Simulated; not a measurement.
# The vacancy V_F (site 2) in YF3 (Pnma) at charge 0

One charge state (0) of a vacancy in YF3 (Pnma), run in a cell of 64 host atoms with 1 F taken out.

Main program and level: unnamed code; plane-wave PAW DFT, PBEsol; relaxation and single points of a defect supercell.

**1. Set-up**

The cell holds 63 atoms: 16 Y and 47 F. Its edges and angles: a = 9.320 Å, b = 9.320 Å, c = 8.738 Å, α = 90.0°, β = 90.0°, γ = 85.6°. It derives from YF3 (space group Pnma). Nearest the centre at fractional (0.614, 0.449, 0.689): Y36 at 2.28 Å, Y40 at 2.28 Å, Y37 at 2.30 Å, F47 at 2.50 Å, F42 at 2.56 Å, F22 at 2.57 Å, F59 at 2.58 Å, F28 at 2.58 Å.

Structure file:

```xyz
63
Lattice="6.3310 6.8394 0.0000 -6.3310 6.8394 0.0000 0.0000 0.0000 8.7381" Properties=species:S:1:pos:R:3 pbc="T T T"
Y    -2.3368    5.1295    4.1010
Y     3.9943    5.1295    4.1010
Y    -0.8287    1.7098    1.9165
Y    -0.8287    8.5492    1.9165
Y     0.8287    5.1295    2.4525
Y     0.8287   11.9689    2.4525
Y    -3.9943    8.5492    0.2680
Y     2.3368    8.5492    0.2680
F     1.0450    2.9878    1.6515
F     1.0450    9.8272    1.6515
F     2.1205    3.8515    3.8360
F     2.1205   10.6909    3.8360
F    -2.1205    7.2712    0.5330
F     4.2105    7.2712    0.5330
F    -1.0450    6.4075    2.7175
F     5.2860    6.4075    2.7175
F    -3.0192    8.5492    2.5753
F     3.3118    8.5492    2.5753
F    -0.1463    5.1295    0.3908
F    -0.1463   11.9689    0.3908
F     0.1463    1.7098    3.9782
F     0.1463    8.5492    3.9782
F    -3.3118    5.1295    1.7937
F     3.0192    5.1295    1.7937
F    -5.2860    7.2712    1.6515
F     1.0450    7.2712    1.6515
F    -4.2105    6.4075    3.8360
F     2.1205    6.4075    3.8360
F    -2.1205    2.9878    0.5330
F    -2.1205    9.8272    0.5330
F    -1.0450    3.8515    2.7175
F    -1.0450   10.6909    2.7175
Y    -2.3368    5.1295    8.4700
Y     3.9943    5.1295    8.4700
Y    -0.8287    1.7098    6.2855
Y    -0.8287    8.5492    6.2855
Y     0.8287    5.1295    6.8216
Y     0.8287   11.9689    6.8216
Y    -3.9943    8.5492    4.6370
Y     2.3368    8.5492    4.6370
F     1.0450    2.9878    6.0206
F     1.0450    9.8272    6.0206
F     2.1205    3.8515    8.2051
F     2.1205   10.6909    8.2051
F    -2.1205    7.2712    4.9020
F     4.2105    7.2712    4.9020
F    -1.0450    6.4075    7.0865
F     5.2860    6.4075    7.0865
F    -3.0192    8.5492    6.9444
F     3.3118    8.5492    6.9444
F    -0.1463    5.1295    4.7598
F    -0.1463   11.9689    4.7598
F     0.1463    1.7098    8.3472
F     0.1463    8.5492    8.3472
F    -3.3118    5.1295    6.1627
F     3.0192    5.1295    6.1627
F    -5.2860    7.2712    6.0206
F    -4.2105    6.4075    8.2051
F     2.1205    6.4075    8.2051
F    -2.1205    2.9878    4.9020
F    -2.1205    9.8272    4.9020
F    -1.0450    3.8515    7.0865
F    -1.0450   10.6909    7.0865
```

The host's dielectric constants go in as inputs: (2.82, 2.74, 2.68) for the electrons alone, (10.04, 9.91, 15.72) with the ions, from a response run on this crystal (DFPT, PBEsol) at that run's own cell.

The cell's shortest repeat is 8.7 Å.

The run is spin-polarised, with the moment locked to 1 μB.

**2. Geometry, PBEsol**

Each atom starts 0.05 Å or so off its site in a random direction. Forces are taken at one point at (¼, ¼, ¼). The electron count is odd, so at least one spin is unpaired; this run locks the moment at 1 μB.

q0_M1.relax/input.yaml

```yaml
crystal:
  lattice:
    - [6.33103595, 6.83936158, 0.0]
    - [-6.33103595, 6.83936158, 0.0]
    - [0.0, 0.0, 4.36903083]
  atoms:
    - { symbol: "Y", position: [0.19045052, 0.55954948, 0.93865484] }
    - { symbol: "Y", position: [0.69045052, 0.05954948, 0.93865484] }
    - { symbol: "Y", position: [0.05954948, 0.19045052, 0.43865484] }
    - { symbol: "Y", position: [0.55954948, 0.69045052, 0.43865484] }
    - { symbol: "Y", position: [0.44045052, 0.30954948, 0.56134516] }
    - { symbol: "Y", position: [0.94045052, 0.80954948, 0.56134516] }
    - { symbol: "Y", position: [0.30954948, 0.94045052, 0.06134516] }
    - { symbol: "Y", position: [0.80954948, 0.44045052, 0.06134516] }
    - { symbol: F, position: [0.30095837, 0.13589913, 0.3780092] }
    - { symbol: F, position: [0.80095837, 0.63589913, 0.3780092] }
    - { symbol: F, position: [0.44904163, 0.11410087, 0.8780092] }
    - { symbol: F, position: [0.94904163, 0.61410087, 0.8780092] }
    - { symbol: F, position: [0.36410087, 0.69904163, 0.1219908] }
    - { symbol: F, position: [0.86410087, 0.19904163, 0.1219908] }
    - { symbol: F, position: [0.38589913, 0.55095837, 0.6219908] }
    - { symbol: F, position: [0.88589913, 0.05095837, 0.6219908] }
    - { symbol: F, position: [0.38655222, 0.86344778, 0.58945129] }
    - { symbol: F, position: [0.88655222, 0.36344778, 0.58945129] }
    - { symbol: F, position: [0.36344778, 0.38655222, 0.08945129] }
    - { symbol: F, position: [0.86344778, 0.88655222, 0.08945129] }
    - { symbol: F, position: [0.13655222, 0.11344778, 0.91054871] }
    - { symbol: F, position: [0.63655222, 0.61344778, 0.91054871] }
    - { symbol: F, position: [0.11344778, 0.63655222, 0.41054871] }
    - { symbol: F, position: [0.61344778, 0.13655222, 0.41054871] }
    - { symbol: F, position: [0.11410087, 0.94904163, 0.3780092] }
    - { symbol: F, position: [0.61410087, 0.44904163, 0.3780092] }
    - { symbol: F, position: [0.13589913, 0.80095837, 0.8780092] }
    - { symbol: F, position: [0.63589913, 0.30095837, 0.8780092] }
    - { symbol: F, position: [0.05095837, 0.38589913, 0.1219908] }
    - { symbol: F, position: [0.55095837, 0.88589913, 0.1219908] }
    - { symbol: F, position: [0.19904163, 0.36410087, 0.6219908] }
    - { symbol: F, position: [0.69904163, 0.86410087, 0.6219908] }
  supercell: [1, 1, 2]
  defects: [{ vacancy: 57 }]
basis:
  ecutwfc: 420
  xc_grid: 2
hamiltonian:
  xc: pbesol
kpoints:
  mp_grid: { grid: [1, 1, 1], shift: [0.25, 0.25, 0.25] }
magnetization:
  spin_polarized: true
  initial_magnetization: 1
  spin_locking: { lock_magnetization: hard }
scf:
  occupations: { method: fixed }
  max_iter: 100
output:
  forces: true
  charged_corrections: { epsilon: [2.82, 2.74, 2.68], static_epsilon: [10.04, 9.91, 15.72] }
relax:
  f_tol: 0.02
  max_steps: 80
  random_displacement: { amplitude: 0.05, seed: 3889 }
checkpoint:
  write: "../q0_M1.relax.run"
  compress: false
  write_wavefunctions: true
  write_every: 100000
```

Launch:

```console
$ dft run input.yaml --threads 4 --pin off --max-ram 7536MiB --backend cpu --events-out ev --progress --plain --runs-dir out
```

Numbers of over 12 decimals in the logs are rounded to 6 here.

The program printed:

```text
[... repeated set-up lines and file paths are left out, and long positions are rounded to six places ...]
Engine: dft, aarch64-unknown-linux-gnu
Pseudopotentials: kind: paw
Pseudopotential: Y, paw, valence charge 11, recommended cutoff 420 eV (normal), Y.paw
Pseudopotential: F, paw, valence charge 7, recommended cutoff 420 eV (normal), F.paw
Functional definition: PBEsol
  exchange = pbesol_x
  correlation = pbesol_c
Crystal: 63 atoms, lattice volume = 756.720 Å³
Basis set: ecut = 420 eV, 14795 PW (Γ), exchange–correlation on 128×128×120 points (8 copies of the dense FFT grid, shifted against one another)
Bands: 316, of which v1, the nominal top of the filled ones, is band 253 counted from 1 (252 counted from 0)
Symmetry: 1 space group operations
k-points: 1
Non-local potential: Y, projectors of the file, l = 0: 3, l = 1: 2, l = 2: 2, l = 3: 1
Non-local potential: F, projectors of the file, l = 0: 2, l = 1: 2, l = 2: 1
PAW form: soft (Blöchl's): semilocal exchange-correlation on the pseudo side does not see the compensation charge
PAW frozen core: Y, regenerated for the run's functional, and the local potential with it (the file was generated under x = pbe(κ = 0.804, μ = 0.219515), c = pbe(β = 0.066725))
PAW frozen core: F, regenerated for the run's functional, and the local potential with it (the file was generated under x = pbe(κ = 0.804, μ = 0.219515), c = pbe(β = 0.066725))
PAW one-centre angular grid: Y, 590 points (default); XC on 64 Gauss nodes
PAW one-centre angular grid: F, 110 points (default); XC on 64 Gauss nodes
Initial density: superposition of atomic densities (chi_scale 0.1, normalization cell, long waves kept (reshape's long-wave potential 0.26 eV rms))
Starting moments: Σ|m| = 1 μB on 63 of 63 sites
Initial wavefunctions: pseudopotential atomic-orbital guess
Functional: x = pbesol(κ = 0.804, μ = 0.123457), c = pbesol(β = 0.046)
SCF iter   1: F=—  HF=-98493.586523 eV  |F-HF|=—  |Δ(HF+E_count)|=         —  Δρ=5.52e-2 (↑5.52e-2 ↓5.36e-2)  dr2=8.39e1  dr2_m=7.63e-2  M=1.000 μB ∫|m|=1.067 μB  β_m=0.30  ethr=3.10e-3  ⟨swp⟩=5.0  Hψ=2092  notcnv=0  defer=118
preconditioner: auto → Resta (q_TF=auto, 2.550 Å⁻¹)  ε∞=4.3  [insulator: Δε(μ)=1.870 eV  Ē_g=16.066 eV  n_scr=218 (ndim 8)  ℏωp=29.4 eV  f_vac=0.000  ε∞_Penn≈4.3]
spin=Collinear: Resta preconditioning applied to the charge; magnetization (m = ρ↑ − ρ↓) channel mixes plain (no charge-response kernel on spin).
SCF iter   2: F=—  HF=-98475.706456 eV  |F-HF|=—  |Δ(HF+E_count)|=    1.79e1  Δρ=2.25e-2 (↑2.25e-2 ↓2.16e-2)  dr2=2.01e1  dr2_m=4.47e-2  M=1.000 μB ∫|m|=1.056 μB  β_m=0.40  ethr=3.10e-3  ⟨swp⟩=3.0  Hψ=1026  notcnv=0  defer=122
SCF iter   3: F=—  HF=-98470.652957 eV  |F-HF|=—  |Δ(HF+E_count)|=    5.05e0  Δρ=9.15e-3 (↑9.06e-3 ↓9.15e-3)  dr2=4.31e0  dr2_m=1.13e-2  M=1.000 μB ∫|m|=1.059 μB  β_m=0.62  ethr=3.10e-3  ⟨swp⟩=3.5  Hψ=993  notcnv=0  defer=121
SCF iter   4: F=—  HF=-98469.478844 eV  |F-HF|=—  |Δ(HF+E_count)|=    1.17e0  Δρ=2.99e-3 (↑2.90e-3 ↓2.99e-3)  dr2=2.14e-1  dr2_m=2.86e-4  M=1.000 μB ∫|m|=1.026 μB  β_m=0.81  ethr=8.53e-4  ⟨swp⟩=3.5  Hψ=1203  notcnv=0  defer=122
SCF iter   5: F=—  HF=-98469.530377 eV  |F-HF|=—  |Δ(HF+E_count)|=   5.15e-2  Δρ=2.10e-3 (↑2.10e-3 ↓2.07e-3)  dr2=8.27e-2  dr2_m=2.07e-5  M=1.000 μB ∫|m|=1.019 μB  β_m=0.69  ethr=4.24e-5  ⟨swp⟩=4.0  Hψ=949  notcnv=0  defer=123
SCF iter   6: F=—  HF=-98469.517481 eV  |F-HF|=—  |Δ(HF+E_count)|=   1.29e-2  Δρ=3.92e-4 (↑3.72e-4 ↓3.92e-4)  dr2=4.12e-3  dr2_m=1.60e-5  M=1.000 μB ∫|m|=1.018 μB  β_m=0.84  ethr=1.64e-5  ⟨swp⟩=3.0  Hψ=979  notcnv=0  defer=123
SCF iter   7: F=—  HF=-98469.520174 eV  |F-HF|=—  |Δ(HF+E_count)|=   2.69e-3  Δρ=1.07e-4 (↑1.05e-4 ↓1.07e-4)  dr2=2.77e-4  dr2_m=1.52e-6  M=1.000 μB ∫|m|=1.018 μB  β_m=0.92  ethr=8.15e-7  ⟨swp⟩=3.5  Hψ=912  notcnv=0  defer=123
SCF iter   8: F=—  HF=-98469.520634 eV  |F-HF|=—  |Δ(HF+E_count)|=   4.60e-4  Δρ=7.43e-5 (↑7.43e-5 ↓7.36e-5)  dr2=9.42e-5  dr2_m=2.70e-8  M=1.000 μB ∫|m|=1.018 μB  β_m=0.77  ethr=5.48e-8  ⟨swp⟩=2.5  Hψ=1048  notcnv=0  defer=123
SCF iter   9: F=-98469.520623 eV  HF=-98469.520620 eV  |F-HF|=3.81e-6  |Δ(HF+E_count)|=   1.42e-5  Δρ=1.69e-5 (↑1.64e-5 ↓1.69e-5)  dr2=6.98e-6  dr2_m=2.07e-8  M=1.000 μB ∫|m|=1.018 μB  ethr=1.98e-9  ⟨swp⟩=2.0  Hψ=2132  notcnv=0
SCF 1 converged in 9 iterations: F = -98469.520623 eV  dr2 = 6.98e-6
  greatest PAW one-centre occupation: 0.993 electrons in one spin orbital (limit 2), on the Y atom at site 37 (counted from 0), in its partial waves of l = 0
relax step   1: F+E_penalty+E_count = -98469.52062336 eV  Δ(F+E_penalty+E_count) = +0.000e0 eV  max|allowed force component| = 8.175e-1 eV/Å  Δτ_max = 0.0000 Å  (9 SCF iters, dr2 threshold 1.00e-5 eV, accepted)
[... the SCF cycles and remarks between the steps are left out from here to the last step ...]
relax step   2: F+E_penalty+E_count = -98469.93923989 eV  Δ(F+E_penalty+E_count) = -4.186e-1 eV  max|allowed force component| = 4.978e-1 eV/Å  Δτ_max = 0.1133 Å  (5 SCF iters, dr2 threshold 4.18e-5 eV, accepted)
relax step   3: F+E_penalty+E_count = -98470.12964273 eV  Δ(F+E_penalty+E_count) = -1.904e-1 eV  max|allowed force component| = 8.861e-2 eV/Å  Δτ_max = 0.0787 Å  (5 SCF iters, dr2 threshold 1.55e-5 eV, accepted)
relax step   4: F+E_penalty+E_count = -98470.13560385 eV  Δ(F+E_penalty+E_count) = -5.961e-3 eV  max|allowed force component| = 3.533e-2 eV/Å  Δτ_max = 0.0234 Å  (6 SCF iters, dr2 threshold 4.91e-7 eV, accepted)
SCF iter   1: F=—  HF=-98470.134756 eV  |F-HF|=—  |Δ(HF+E_count)|=         —  Δρ=1.42e-4 (↑1.42e-4 ↓1.38e-4)  dr2=3.84e-4  dr2_m=3.43e-6  M=1.000 μB ∫|m|=1.019 μB  β_m=0.30  ethr=7.03e-7  ⟨swp⟩=4.5  Hψ=1172  notcnv=0  defer=123
SCF iter   2: F=—  HF=-98470.134696 eV  |F-HF|=—  |Δ(HF+E_count)|=   5.99e-5  Δρ=9.63e-5 (↑9.63e-5 ↓9.28e-5)  dr2=1.74e-4  dr2_m=1.68e-6  M=1.000 μB ∫|m|=1.019 μB  β_m=0.60  ethr=7.60e-8  ⟨swp⟩=1.0  Hψ=676  notcnv=0  defer=114
SCF iter   3: F=—  HF=-98470.134640 eV  |F-HF|=—  |Δ(HF+E_count)|=   5.64e-5  Δρ=1.33e-5 (↑1.33e-5 ↓1.31e-5)  dr2=3.18e-6  dr2_m=1.85e-8  M=1.000 μB ∫|m|=1.018 μB  β_m=0.66  ethr=3.45e-8  ⟨swp⟩=2.0  Hψ=963  notcnv=0  defer=114
SCF iter   4: F=—  HF=-98470.135990 eV  |F-HF|=—  |Δ(HF+E_count)|=   1.35e-3  Δρ=5.84e-6 (↑5.84e-6 ↓5.82e-6)  dr2=6.48e-7  dr2_m=2.74e-9  M=1.000 μB ∫|m|=1.018 μB  β_m=0.66  ethr=6.30e-10  ⟨swp⟩=2.5  Hψ=994  notcnv=0  defer=114
iter 5 did not close the SCF: its close was put off for a magnetic moment that had not settled (scf_convergence_deferred on its scf_iter line)
SCF iter   5: F=-98470.135990 eV  HF=-98470.135990 eV  |F-HF|=5.75e-9  |Δ(HF+E_count)|=   7.46e-8  Δρ=1.22e-6 (↑1.20e-6 ↓1.22e-6)  dr2=3.05e-8  dr2_m=5.34e-10  M=1.000 μB ∫|m|=1.018 μB  β_m=0.83  ethr=1.98e-11  ⟨swp⟩=2.5  Hψ=2095  notcnv=0
SCF iter   6: F=-98470.135990 eV  HF=-98470.135990 eV  |F-HF|=1.46e-11  |Δ(HF+E_count)|=   1.11e-8  Δρ=4.14e-7 (↑4.11e-7 ↓4.14e-7)  dr2=3.13e-9  dr2_m=2.11e-11  M=1.000 μB ∫|m|=1.018 μB  ethr=6.05e-12  ⟨swp⟩=1.0  Hψ=1442  notcnv=0
SCF 5 converged in 6 iterations: F = -98470.135990 eV  dr2 = 3.13e-9
relax step   5: F+E_penalty+E_count = -98470.13599031 eV  Δ(F+E_penalty+E_count) = -3.865e-4 eV  max|allowed force component| = 3.499e-3 eV/Å  Δτ_max = 0.0041 Å  (6 SCF iters, accepted)
NSCF: frozen V_eff on 1 k-points
the band table was solved once a step of the walk had ended and its energy, with any forces and stress, was formed, with the checks that follow a solve (2652 applications of the Hamiltonian). They found nothing against the state; [...]
SCF converged after 6 iterations
Stability checked in part: among states of this total moment the steps that led to this state did not find it unstable. No probe was made; neither looks for a lower state of another moment (fixed_total_moment; see scf.lower_state_search)
Magnetization: 1.0000 μB (253.0000 up, 252.0000 down)
Absolute magnetization: 1.0201 μB (∫|ρ↑−ρ↓|, with the PAW one-centre terms)
Spin contamination: 0.0009 ħ² per cell (⟨S²⟩ above its minimum at these occupations)
Per-site moments (μB) at R_I (Å): [(0.000236794, 0.941451), (0.000475816, 0.938743), (0.000106015, 0.940661), [... 60 left out ...]
Free energy (F): -98470.135990 eV
Harris-Foulkes:  -98470.135990 eV  (|F-HF|=1.46e-11)
Internal energy: -98470.135990 eV  (E = F + TS)
E sigma→0 (E₀):  -98470.135990 eV
Fermi energy:    10.945795 (↑ 10.945795, ↓ 5.393026) eV
--- Per-component energies (eV) ---
  E_band       = -2587.883211
  E_kinetic    = 14592.987997
  E_local      = -32674.047597  (includes V_loc(G=0)·N_el)
  E_nonlocal   = 4282.398468
  E_hartree    = 11578.509633
  E_xc         = -6472.591309
  E_vxc        = -7976.786217  (∫ρ·V_xc dr)
  E_paw        = -53479.225096  (= ΣΔE_a)
  E_vpaw       = -3969.551975  (= ΣTr[D̂ρ^β])
  E_aug_tail   = 0.096271  (compensation charges beyond the density's cutoff)
  E_ewald      = -36302.639526
  E_core_change = 4.375168  (= ΣΔE_core)
  E_smearing   = -0.000000  (= −TS)
  E_closure    = 0.000000  (closes the sum)
  Σ components = -98470.135990   (vs F -98470.135990, Δ=0.00e0)
--- Forces (eV/Å), atoms counted from 1 ---
  atom   1  Y     -0.00163125    -0.00036535    -0.00187008
  atom   2  Y      0.00109953     0.00114179    -0.00132955
  [... 19 atoms left out ...]
  atom  22  F     -0.00017519    -0.00275997     0.00349906
  [... 5 atoms left out ...]
  atom  28  F     -0.00044368    -0.00126604     0.00195552
  [... 7 atoms left out ...]
  atom  36  Y      0.00023954     0.00009997     0.00215195
  atom  37  Y      0.00120112     0.00075204    -0.00102738
  [... 2 atoms left out ...]
  atom  40  Y     -0.00188453    -0.00031054    -0.00318340
  [... 1 atom left out ...]
  atom  42  F      0.00129334    -0.00080952     0.00155619
  [... 4 atoms left out ...]
  atom  47  F      0.00208100     0.00119317    -0.00109499
  [... 2 atoms left out ...]
  atom  50  F      0.00036365    -0.00026785    -0.00023235
  atom  51  F      0.00041730     0.00061594     0.00060419
  [... 7 atoms left out ...]
  atom  59  F     -0.00050911    -0.00022635    -0.00165122
  [... 4 atoms left out ...]
  max |Σ_I F_I| component: 1.07e-5 eV/Å
--- Band table (eV) ---
  k-point 0 ↑: bands = ["-33.1027", "-33.0957", "-33.0849", "-33.0767", [... 308 left out ...] "15.4301", "15.4480", "15.5071", "15.5249"]
  k-point 0 ↓: bands = ["-33.1014", "-33.0943", "-33.0842", "-33.0761", [... 308 left out ...] "15.4455", "15.4668", "15.5202", "15.5398"]
--- Relaxed structure (5 steps of the walk, 5 accepted, 0 SCFs on fresh bases) ---
  F+E_penalty+E_count = -98470.13599031 eV   max|allowed force component| = 3.499e-3 eV/Å
  atoms:
    - { symbol: Y, position: [0.189969, 0.560129, 0.469186] }
    - { symbol: Y, position: [0.690330, 0.060004, 0.469354] }
    [... 19 atoms left out ...]
    - { symbol: F, position: [0.633944, 0.610867, 0.459404] }
    [... 5 atoms left out ...]
    - { symbol: F, position: [0.633225, 0.303569, 0.445477] }
    [... 7 atoms left out ...]
    - { symbol: Y, position: [0.559951, 0.690776, 0.718691] }
    - { symbol: Y, position: [0.440267, 0.308898, 0.779437] }
    [... 2 atoms left out ...]
    - { symbol: Y, position: [0.809561, 0.440454, 0.532308] }
    [... 1 atom left out ...]
    - { symbol: F, position: [0.799780, 0.633920, 0.690403] }
    [... 4 atoms left out ...]
    - { symbol: F, position: [0.391835, 0.547797, 0.808969] }
    [... 2 atoms left out ...]
    - { symbol: F, position: [0.884875, 0.364070, 0.792653] }
    - { symbol: F, position: [0.364278, 0.387628, 0.544121] }
    [... 7 atoms left out ...]
    - { symbol: F, position: [0.636320, 0.304022, 0.933678] }
    [... 4 atoms left out ...]
```

Wall time 1.9 min (4 threads of Arm Neoverse V2, shared host); peak memory 2.8 GiB.

Step by step:

```csv
step,energy less that of the first step (eV),largest force component (eV/Å)
1,0.0000,0.8175
2,-0.4186,0.4978
3,-0.6090,0.0886
4,-0.6150,0.0353
5,-0.6154,0.0035
```

The atoms that moved most (Å, from the sites as typed, ahead of the random displacement, the mean shift of all atoms taken out):

```csv
atom,dx,dy,dz,length
F47,0.060,0.018,-0.017,0.065
F28,-0.031,-0.002,0.057,0.065
F59,-0.014,0.023,-0.046,0.053
F22,0.003,-0.037,0.037,0.052
F42,0.008,-0.023,0.013,0.027
F24,-0.007,0.023,0.007,0.025
F50,-0.012,-0.008,-0.017,0.023
F49,-0.016,-0.008,-0.001,0.018
```

The largest force component ends at 0.0035 eV/Å, within the tolerance of 0.02 eV/Å. The energy fell by 0.62 eV, counted from the randomly displaced start.

Neighbours of the ideal centre at the end:

```csv
atom,distance (Å)
Y40,2.275
Y36,2.285
Y37,2.298
F47,2.438
F28,2.522
F22,2.525
F59,2.529
F42,2.534
```

(Continued in part 2 of 2.)

[Logs are printed without paths, hosts, clocks, repeated set-up lines and the standing remarks that a program may print on its own settings, such as how far it seeks lower states.]

[Hosts, paths, dates, database ids (printed as entryN), source tags and the programs' standing remarks are cut or masked in the printed files.]

[A defect's name tells the site on which it was built; relaxed atoms can leave that site.]

[For some hosts the program warned that the k-mesh of the response run may be too coarse for force constants and the static dielectric constant; such warnings are not shown here.]
